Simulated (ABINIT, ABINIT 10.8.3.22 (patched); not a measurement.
## A GW run on MgS (Niningerite) in ABINIT, with inputs changed

Aim: change inputs of a GW run on MgS (Niningerite) and see what moves.

Method: LDA and many-body steps on it, plane waves, in ABINIT 10.8.3.22 (patched build).

### 1. Set-up

Symmetry: Fm-3m, No. 225, cubic system. Conventional cell: a = 5.203 Å, b = 5.203 Å, c = 5.203 Å, α = 90.00°, β = 90.00°, γ = 90.00°. Nearest to Mg lie 6 S at 2.60 Å. Nearest to S lie 6 Mg at 2.60 Å. Farther neighbours and most contacts between anions are not listed.

The cell and positions come from the Crystallography Open Database and are kept as given unless a step says otherwise.

### 2. Screening, 4×4×4 mesh, 29 bands, screening to 108.8 eV

This step: ABINIT 10.8.3.22 (patched build); RPA screening on LDA, plane waves, norm-conserving pseudopotentials.

The RPA dielectric matrix is built and inverted for each q.

The input, run.abi:

```
acell 3*1.0 Angstrom
rprim 
  0.000000000000 2.601650000000 2.601650000000
  2.601650000000 0.000000000000 2.601650000000
  2.601650000000 2.601650000000 0.000000000000
ntypat 2
znucl 12 16
natom 2
typat 1 2
xred 
  0.000000000000 0.000000000000 0.000000000000
  0.500000000000 0.500000000000 0.500000000000
pp_dirpath "pseudos"
pseudos "Mg.upf, S.upf"
ecut 38
ngkpt 4 4 4
nshiftk 1
shiftk 0 0 0
kptopt 1
chksymbreak 0
istwfk *1
occopt 1
irdwfk 1
optdriver 3
nband 29
ecuteps 4
inclvkb 2
awtr 1
symchi 1
indata_prefix "in"
outdata_prefix "out"
tmpdata_prefix "tmp"
```

On the command line:

```bash
> abinit run.abi > log
```

What it wrote:

```text
.Version 10.8.3.22 of ABINIT. v10.8.2 released Aug 2026.

 Symmetries : space group Fm -3 m (#225); Bravais cF (face-center cubic)
[... echo of the input left out ...]
== DATASET  1 ==================================================================
-   mpi_nproc: 1, omp_nthreads: -1 (-1 if OMP is not activated)

--- !DatasetInfo
iteration_state: {dtset: 1, }
dimensions: {natom: 2, nkpt: 8, mband: 29, nsppol: 1, nspinor: 1, nspden: 1, mpw: 2698, }
cutoff_energies: {ecut:  38.0, pawecutdg:  -1.0, }
electrons: {nelect:   1.60000000E+01, charge:   0.00000000E+00, occopt:   1.00000000E+00, tsmear:   1.00000000E-02, }

 SCREENING: Calculation of the susceptibility and dielectric matrices

 Based on a program developped by R.W. Godby, V. Olevano, G. Onida, and L. Reining.
 Incorporated in ABINIT by V. Olevano, G.-M. Rignanese, and M. Torrent.
.Using double precision arithmetic ; gwpc =  8

[... cell and pseudopotentials left out ...]
--------------------------------------------------------------------------------

 ==== K-mesh for the wavefunctions ====
 Number of points in the irreducible wedge :     8
[... list of points left out ...]
 Together with 48 symmetry operations and time-reversal symmetry
 yields    64 points in the full Brillouin Zone.

 ==== Q-mesh for the screening function ====
 Number of points in the irreducible wedge :     8
[... list of points left out ...]
 Together with 48 symmetry operations and time-reversal symmetry
 yields    64 points in the full Brillouin Zone.

 setmesh: FFT mesh size selected  =    25x   25x   25
          total number of points  =        15625

 vcoul_init : cutoff-mode = AUXILIARY_FUNCTION
 q-points for optical limit:   1
     1)      0.000010    0.000020    0.000030

- screening: taking advantage of time-reversal symmetry
- Maximum band index for partially occupied states nbvw = 8
- Remaining bands to be divided among processors   nbcw = 21
- Number of bands treated by each node ~21

 Number of electrons calculated from density =   16.0000; Expected =   16.0000
 average of density, n =  0.067320
 r_s =    1.5249
 omega_plasma =   25.0282 [eV]

 calculating chi0 at frequencies [eV] :
  1    0.000000E+00    0.000000E+00
  2    0.000000E+00    2.502816E+01

--------------------------------------------------------------------------------
  q-point number  1        q = ( 0.000000, 0.000000, 0.000000) [r.l.u.]
--------------------------------------------------------------------------------
[... chi0 elements left out ...]
 For q-point:  0.000010 0.000020 0.000030
  dielectric constant =   6.5017
  dielectric constant without local fields =   7.5062

  Average fulfillment of the sum rule on Im[epsilon] for q-point    1 :     31.65  [%]
[... wings left out ...]
  q-point number  2        q = ( 0.250000, 0.000000, 0.000000) [r.l.u.]
--------------------------------------------------------------------------------
[... chi0 elements left out ...]
  Average fulfillment of the sum rule on Im[epsilon] for q-point    2 :     46.98  [%]

 [... 6 further q-points ...]
```

It took 5.5 s on 1 MPI rank of Intel Xeon 6975P-C (Granite Rapids), shared host; peak memory 0.14 GiB.

This step gave:

```yaml
eps_infinity_with_local_fields_on_this_mesh_along_the_program_s_q_direction: 6.502
the_same_without_local_fields: 7.506
plasma_frequency: 25.03 eV
plane_waves_in_the_screening_matrix: 89
```

Local fields lower ε∞ by 13 %. On a Γ-centred mesh this coarse the value itself is usually too large, while a short band sum pulls it down.

### 3. Base

The self-energy is evaluated for the states that the input lists, and the levels follow from it, in one-shot runs by the linearised quasiparticle equation.

This step: G0W0 on LDA, plane waves, norm-conserving pseudopotentials.

run.abi, as its differences from that of step 2:

```diff
@@ -23,8 +23,17 @@
 irdwfk 1
-optdriver 3
+optdriver 4
 nband 29
+gwcalctyp 0
+ecutsigx 38
+symsigma 1
+nkptgw 2
+kptgw 
+  0.0000000000 0.0000000000 0.0000000000
+  0.5000000000 0.5000000000 0.0000000000
+bdgw 
+  6 12
+  7 10
 ecuteps 4
-inclvkb 2
-awtr 1
-symchi 1
+irdscr 1
+ppmodel 1
 indata_prefix "in"
```

On the command line:

```bash
> abinit run.abi > log
```

What it wrote:

```text
.Version 10.8.3.22 of ABINIT. v10.8.2 released Aug 2026.

 Symmetries : space group Fm -3 m (#225); Bravais cF (face-center cubic)
[... echo of the input left out ...]
== DATASET  1 ==================================================================
-   mpi_nproc: 1, omp_nthreads: -1 (-1 if OMP is not activated)

--- !DatasetInfo
iteration_state: {dtset: 1, }
dimensions: {natom: 2, nkpt: 8, mband: 29, nsppol: 1, nspinor: 1, nspden: 1, mpw: 2698, }
cutoff_energies: {ecut:  38.0, pawecutdg:  -1.0, }
electrons: {nelect:   1.60000000E+01, charge:   0.00000000E+00, occopt:   1.00000000E+00, tsmear:   1.00000000E-02, }

 SIGMA: Calculation of the GW corrections

 Based on a program developped by R.W. Godby, V. Olevano, G. Onida, and L. Reining.
 Incorporated in ABINIT by V. Olevano, G.-M. Rignanese, and M. Torrent.
.Using double precision arithmetic ; gwpc =  8

[... cell and pseudopotentials left out ...]
--------------------------------------------------------------------------------

 ==== K-mesh for the wavefunctions ====
 Number of points in the irreducible wedge :     8
[... list of points left out ...]
 Together with 48 symmetry operations and time-reversal symmetry
 yields    64 points in the full Brillouin Zone.

 ==== Q-mesh for screening function ====
 Number of points in the irreducible wedge :     8
[... list of points left out ...]
 Together with 48 symmetry operations and time-reversal symmetry
 yields    64 points in the full Brillouin Zone.

 vcoul_init : cutoff-mode = AUXILIARY_FUNCTION
 q-points for optical limit:   1
     1)      0.000010    0.000020    0.000030
 setmesh: FFT mesh size selected  =    40x   40x   40
          total number of points  =        64000

 Number of electrons calculated from density =   16.0000; Expected =   16.0000
 average of density, n =  0.067320
 r_s =    1.5249
 omega_plasma =   25.0282 [eV]

 === KS Band Gaps ===
  >>>> For spin  1
   Minimum direct gap =   3.4763 [eV], located at k-point      :   0.0000  0.0000  0.0000
   Fundamental gap    =   2.5588 [eV], Top of valence bands at :   0.0000  0.0000  0.0000
                                       Bottom of conduction at :   0.5000  0.5000  0.0000
 SIGMA fundamental parameters:
 PLASMON POLE MODEL  1
 number of plane-waves for SigmaX                 2685
 number of plane-waves for SigmaC and W             89
 number of plane-waves for wavefunctions          2685
 number of bands                                    29
 number of independent spin polarizations            1
 number of spinorial components                      1
 number of k-points in IBZ                           8
 number of q-points in IBZ                           8
 number of symmetry operations                      48
 number of k-points in BZ                           64
 number of q-points in BZ                           64
 number of frequencies for dSigma/dE                 9
 frequency step for dSigma/dE [eV]                0.25
 number of omega for Sigma on real axis              0
 max omega for Sigma on real axis  [eV]           0.00
 zcut for avoiding poles [eV]                     0.10

 EPSILON^-1 parameters (SCR file):
 dimension of the eps^-1 matrix on file             89
 dimension of the eps^-1 matrix used                89
 number of plane-waves for wavefunctions          2685
 number of bands                                    29
 number of q-points in IBZ                           8
 number of frequencies                               2
 number of real frequencies                          1
 number of imag frequencies                          1

 matrix elements of self-energy operator (all in [eV])

 Perturbative Calculation

--- !SelfEnergy_ee
iteration_state: {dtset: 1, }
kpoint     : [   0.000,    0.000,    0.000, ]
spin       : 1
KS_gap     :    3.476
QP_gap     :    5.116
Delta_QP_KS:    1.640
data: !SigmaeeData |
     Band     E0 <VxcDFT>   SigX SigC(E0)      Z dSigC/dE  Sig(E)    E-E0       E
        6   4.124 -13.284 -16.382   2.438   0.786  -0.273 -13.802  -0.518   3.606
        7   4.124 -13.284 -16.382   2.438   0.786  -0.273 -13.802  -0.518   3.606
        8   4.124 -13.284 -16.382   2.438   0.786  -0.273 -13.802  -0.518   3.606
        9   7.600 -11.356  -6.443  -3.530   0.812  -0.232 -10.234   1.122   8.723
       10  11.957  -9.766  -4.442  -3.746   0.815  -0.227  -8.480   1.286  13.243
       11  11.957  -9.766  -4.442  -3.746   0.815  -0.227  -8.480   1.286  13.243
       12  11.957  -9.766  -4.442  -3.746   0.815  -0.227  -8.480   1.286  13.243

--- !SelfEnergy_ee
iteration_state: {dtset: 1, }
kpoint     : [   0.500,    0.500,    0.000, ]
spin       : 1
KS_gap     :    4.261
QP_gap     :    6.088
Delta_QP_KS:    1.827
data: !SigmaeeData |
     Band     E0 <VxcDFT>   SigX SigC(E0)      Z dSigC/dE  Sig(E)    E-E0       E
        7   2.422 -12.459 -16.032   2.762   0.780  -0.282 -13.091  -0.632   1.790
        8   2.422 -12.459 -16.032   2.762   0.780  -0.282 -13.091  -0.632   1.790
        9   6.683 -10.852  -6.192  -3.201   0.819  -0.221  -9.656   1.195   7.878
       10   8.392  -8.957  -4.414  -3.335   0.824  -0.213  -7.961   0.996   9.387

== END DATASET(S) ==============================================================
================================================================================

 -outvars: echo values of variables after computation  --------
           etotal      0.0000000000E+00
            nband          29
             nkpt           8
          spgroup         225
 [... the other variables as echoed above ...]

 Calculation completed.
```

It took 2.9 s on 1 MPI rank; peak memory 0.18 GiB.

This step gave:

```yaml
g0w0_gap_on_the_points_computed: 4.272 eV
starting_gap_on_the_mesh: 2.559 eV
k_of_the_valence_top: 0, 0, 0
k_of_the_conduction_bottom: 0.5, 0.5, 0
z_at_the_valence_top: 0.786
z_at_the_conduction_bottom: 0.819
least_direct_g0w0_gap_on_the_computed_points: 5.117 eV
```

The gap on the mesh goes from 2.56 eV to 4.27 eV, a correction of +1.71 eV.

### 4. No symmetry in the self-energy

run.abi, as its differences from that of step 3:

```diff
@@ -27,3 +27,3 @@
 ecutsigx 38
-symsigma 1
+symsigma 0
 nkptgw 2
```

On the command line:

```bash
> abinit run.abi > log
```

What it wrote:

```text
.Version 10.8.3.22 of ABINIT. v10.8.2 released Aug 2026.

 Symmetries : space group Fm -3 m (#225); Bravais cF (face-center cubic)
[... echo of the input left out ...]
== DATASET  1 ==================================================================
-   mpi_nproc: 1, omp_nthreads: -1 (-1 if OMP is not activated)

--- !DatasetInfo
iteration_state: {dtset: 1, }
dimensions: {natom: 2, nkpt: 8, mband: 29, nsppol: 1, nspinor: 1, nspden: 1, mpw: 2698, }
cutoff_energies: {ecut:  38.0, pawecutdg:  -1.0, }
electrons: {nelect:   1.60000000E+01, charge:   0.00000000E+00, occopt:   1.00000000E+00, tsmear:   1.00000000E-02, }

 SIGMA: Calculation of the GW corrections

 Based on a program developped by R.W. Godby, V. Olevano, G. Onida, and L. Reining.
 Incorporated in ABINIT by V. Olevano, G.-M. Rignanese, and M. Torrent.
.Using double precision arithmetic ; gwpc =  8

[... cell and pseudopotentials left out ...]
--------------------------------------------------------------------------------

 ==== K-mesh for the wavefunctions ====
 Number of points in the irreducible wedge :     8
[... list of points left out ...]
 Together with 48 symmetry operations and time-reversal symmetry
 yields    64 points in the full Brillouin Zone.

 ==== Q-mesh for screening function ====
 Number of points in the irreducible wedge :     8
[... list of points left out ...]
 Together with 48 symmetry operations and time-reversal symmetry
 yields    64 points in the full Brillouin Zone.

 vcoul_init : cutoff-mode = AUXILIARY_FUNCTION
 q-points for optical limit:   1
     1)      0.000010    0.000020    0.000030
 setmesh: FFT mesh size selected  =    40x   40x   40
          total number of points  =        64000

 Number of electrons calculated from density =   16.0000; Expected =   16.0000
[...]
number of omega for Sigma on real axis              0
 max omega for Sigma on real axis  [eV]           0.00
 zcut for avoiding poles [eV]                     0.10

 EPSILON^-1 parameters (SCR file):
 dimension of the eps^-1 matrix on file             89
 dimension of the eps^-1 matrix used                89
 number of plane-waves for wavefunctions          2685
 number of bands                                    29
 number of q-points in IBZ                           8
 number of frequencies                               2
 number of real frequencies                          1
 number of imag frequencies                          1

 matrix elements of self-energy operator (all in [eV])

 Perturbative Calculation

--- !SelfEnergy_ee
iteration_state: {dtset: 1, }
kpoint     : [   0.000,    0.000,    0.000, ]
spin       : 1
KS_gap     :    3.476
QP_gap     :    5.117
Delta_QP_KS:    1.641
data: !SigmaeeData |
     Band     E0 <VxcDFT>   SigX SigC(E0)      Z dSigC/dE  Sig(E)    E-E0       E
        6   4.124 -13.284 -16.382   2.440   0.786  -0.273 -13.801  -0.517   3.607
        7   4.124 -13.284 -16.382   2.438   0.786  -0.273 -13.802  -0.518   3.606
        8   4.124 -13.284 -16.382   2.437   0.786  -0.273 -13.803  -0.519   3.605
[...]
--- !SelfEnergy_ee
iteration_state: {dtset: 1, }
kpoint     : [   0.500,    0.500,    0.000, ]
spin       : 1
KS_gap     :    4.261
QP_gap     :    6.087
Delta_QP_KS:    1.827
data: !SigmaeeData |
     Band     E0 <VxcDFT>   SigX SigC(E0)      Z dSigC/dE  Sig(E)    E-E0       E
[...]
9   6.683 -10.852  -6.192  -3.201   0.819  -0.221  -9.656   1.195   7.878
       10   8.392  -8.957  -4.414  -3.335   0.824  -0.213  -7.961   0.996   9.387

== END DATASET(S) ==============================================================
================================================================================

 -outvars: echo values of variables after computation  --------
           etotal      0.0000000000E+00
            nband          29
             nkpt           8
          spgroup         225
 [... the other variables as echoed above ...]

 Calculation completed.
```

Elapsed: 12 s, on 1 MPI rank; peak memory 0.18 GiB.

Numbers from this step:

```
G0W0 gap on the points computed              : 4.271 eV
starting gap on the mesh                     : 2.559 eV
k of the valence top                         : 0, 0, 0
k of the conduction bottom                   : 0.5, 0.5, 0
Z at the valence top                         : 0.786
Z at the conduction bottom                   : 0.819
least direct G0W0 gap on the computed points : 5.116 eV
```

Against G0W0 in ABINIT (4×4×4 mesh, 29 bands, screening to 108.8 eV, Godby-Needs plasmon pole), the gap moves by −0.001 eV.

### 5. Smaller part of the screening matrix

run.abi, as its differences from that of step 4:

```diff
@@ -27,3 +27,3 @@
 ecutsigx 38
-symsigma 0
+symsigma 1
 nkptgw 2
@@ -35,3 +35,3 @@
   7 10
-ecuteps 4
+ecuteps 2
 irdscr 1
```

On the command line:

```bash
> abinit run.abi > log
```

What it wrote:

```text
.Version 10.8.3.22 of ABINIT. v10.8.2 released Aug 2026.

 Symmetries : space group Fm -3 m (#225); Bravais cF (face-center cubic)
[... echo of the input left out ...]
== DATASET  1 ==================================================================
-   mpi_nproc: 1, omp_nthreads: -1 (-1 if OMP is not activated)

--- !DatasetInfo
iteration_state: {dtset: 1, }
dimensions: {natom: 2, nkpt: 8, mband: 29, nsppol: 1, nspinor: 1, nspden: 1, mpw: 2698, }
cutoff_energies: {ecut:  38.0, pawecutdg:  -1.0, }
electrons: {nelect:   1.60000000E+01, charge:   0.00000000E+00, occopt:   1.00000000E+00, tsmear:   1.00000000E-02, }

 SIGMA: Calculation of the GW corrections

 Based on a program developped by R.W. Godby, V. Olevano, G. Onida, and L. Reining.
 Incorporated in ABINIT by V. Olevano, G.-M. Rignanese, and M. Torrent.
.Using double precision arithmetic ; gwpc =  8

[... cell and pseudopotentials left out ...]
--------------------------------------------------------------------------------

 ==== K-mesh for the wavefunctions ====
 Number of points in the irreducible wedge :     8
[... list of points left out ...]
 Together with 48 symmetry operations and time-reversal symmetry
 yields    64 points in the full Brillouin Zone.

 ==== Q-mesh for screening function ====
 Number of points in the irreducible wedge :     8
[... list of points left out ...]
 Together with 48 symmetry operations and time-reversal symmetry
 yields    64 points in the full Brillouin Zone.

 vcoul_init : cutoff-mode = AUXILIARY_FUNCTION
 q-points for optical limit:   1
     1)      0.000010    0.000020    0.000030
 setmesh: FFT mesh size selected  =    40x   40x   40
          total number of points  =        64000

 Number of electrons calculated from density =   16.0000; Expected =   16.0000
[...]
number of omega for Sigma on real axis              0
 max omega for Sigma on real axis  [eV]           0.00
 zcut for avoiding poles [eV]                     0.10

 EPSILON^-1 parameters (SCR file):
 dimension of the eps^-1 matrix on file             89
 dimension of the eps^-1 matrix used                27
 number of plane-waves for wavefunctions          2685
 number of bands                                    29
 number of q-points in IBZ                           8
 number of frequencies                               2
 number of real frequencies                          1
 number of imag frequencies                          1

 matrix elements of self-energy operator (all in [eV])

 Perturbative Calculation

--- !SelfEnergy_ee
iteration_state: {dtset: 1, }
kpoint     : [   0.000,    0.000,    0.000, ]
spin       : 1
KS_gap     :    3.476
QP_gap     :    5.013
Delta_QP_KS:    1.537
data: !SigmaeeData |
     Band     E0 <VxcDFT>   SigX SigC(E0)      Z dSigC/dE  Sig(E)    E-E0       E
        6   4.124 -13.284 -16.382   2.541   0.796  -0.257 -13.727  -0.443   3.681
        7   4.124 -13.284 -16.382   2.541   0.796  -0.257 -13.727  -0.443   3.681
        8   4.124 -13.284 -16.382   2.541   0.796  -0.257 -13.727  -0.443   3.681
[...]
--- !SelfEnergy_ee
iteration_state: {dtset: 1, }
kpoint     : [   0.500,    0.500,    0.000, ]
spin       : 1
KS_gap     :    4.261
QP_gap     :    6.035
Delta_QP_KS:    1.774
data: !SigmaeeData |
     Band     E0 <VxcDFT>   SigX SigC(E0)      Z dSigC/dE  Sig(E)    E-E0       E
[...]
9   6.683 -10.852  -6.192  -3.224   0.821  -0.218  -9.672   1.179   7.862
       10   8.392  -8.957  -4.414  -3.386   0.825  -0.212  -8.003   0.955   9.346

== END DATASET(S) ==============================================================
================================================================================

 -outvars: echo values of variables after computation  --------
           etotal      0.0000000000E+00
            nband          29
             nkpt           8
          spgroup         225
 [... the other variables as echoed above ...]

 Calculation completed.
```

Elapsed: 2.2 s, on 1 MPI rank; peak memory 0.18 GiB.

This step gave:

```
G0W0 gap on the points computed              : 4.181 eV
starting gap on the mesh                     : 2.559 eV
k of the valence top                         : 0, 0, 0
k of the conduction bottom                   : 0.5, 0.5, 0
Z at the valence top                         : 0.796
Z at the conduction bottom                   : 0.821
least direct G0W0 gap on the computed points : 5.014 eV
```

(Part 1 of 2 ends here.)

[Paths, hosts, dates, memory and timing lines, banners, echoed tables and standing remarks are left out of the program output.]

[Logs are printed without paths, hosts, clocks, repeated set-up lines and the standing remarks that a program may print on its own settings, such as how far it seeks lower states.]

[Runs of the session that timed out or met a known fault of the program may be left out.]

[Hosts, paths, dates, database ids (printed as entryN), source tags and the programs' standing remarks are cut or masked in the printed files.]

[G0W0 gaps are taken among the corrected bands and points alone; a level outside them can change the order at an edge.]

[Where the unnamed code stands beside ABINIT at settings called matched, ABINIT's density can come from a denser mesh and the files from another edition; pairs whose starting gaps differed by over 0.03 eV were left out, so agreement reads better than it is.]
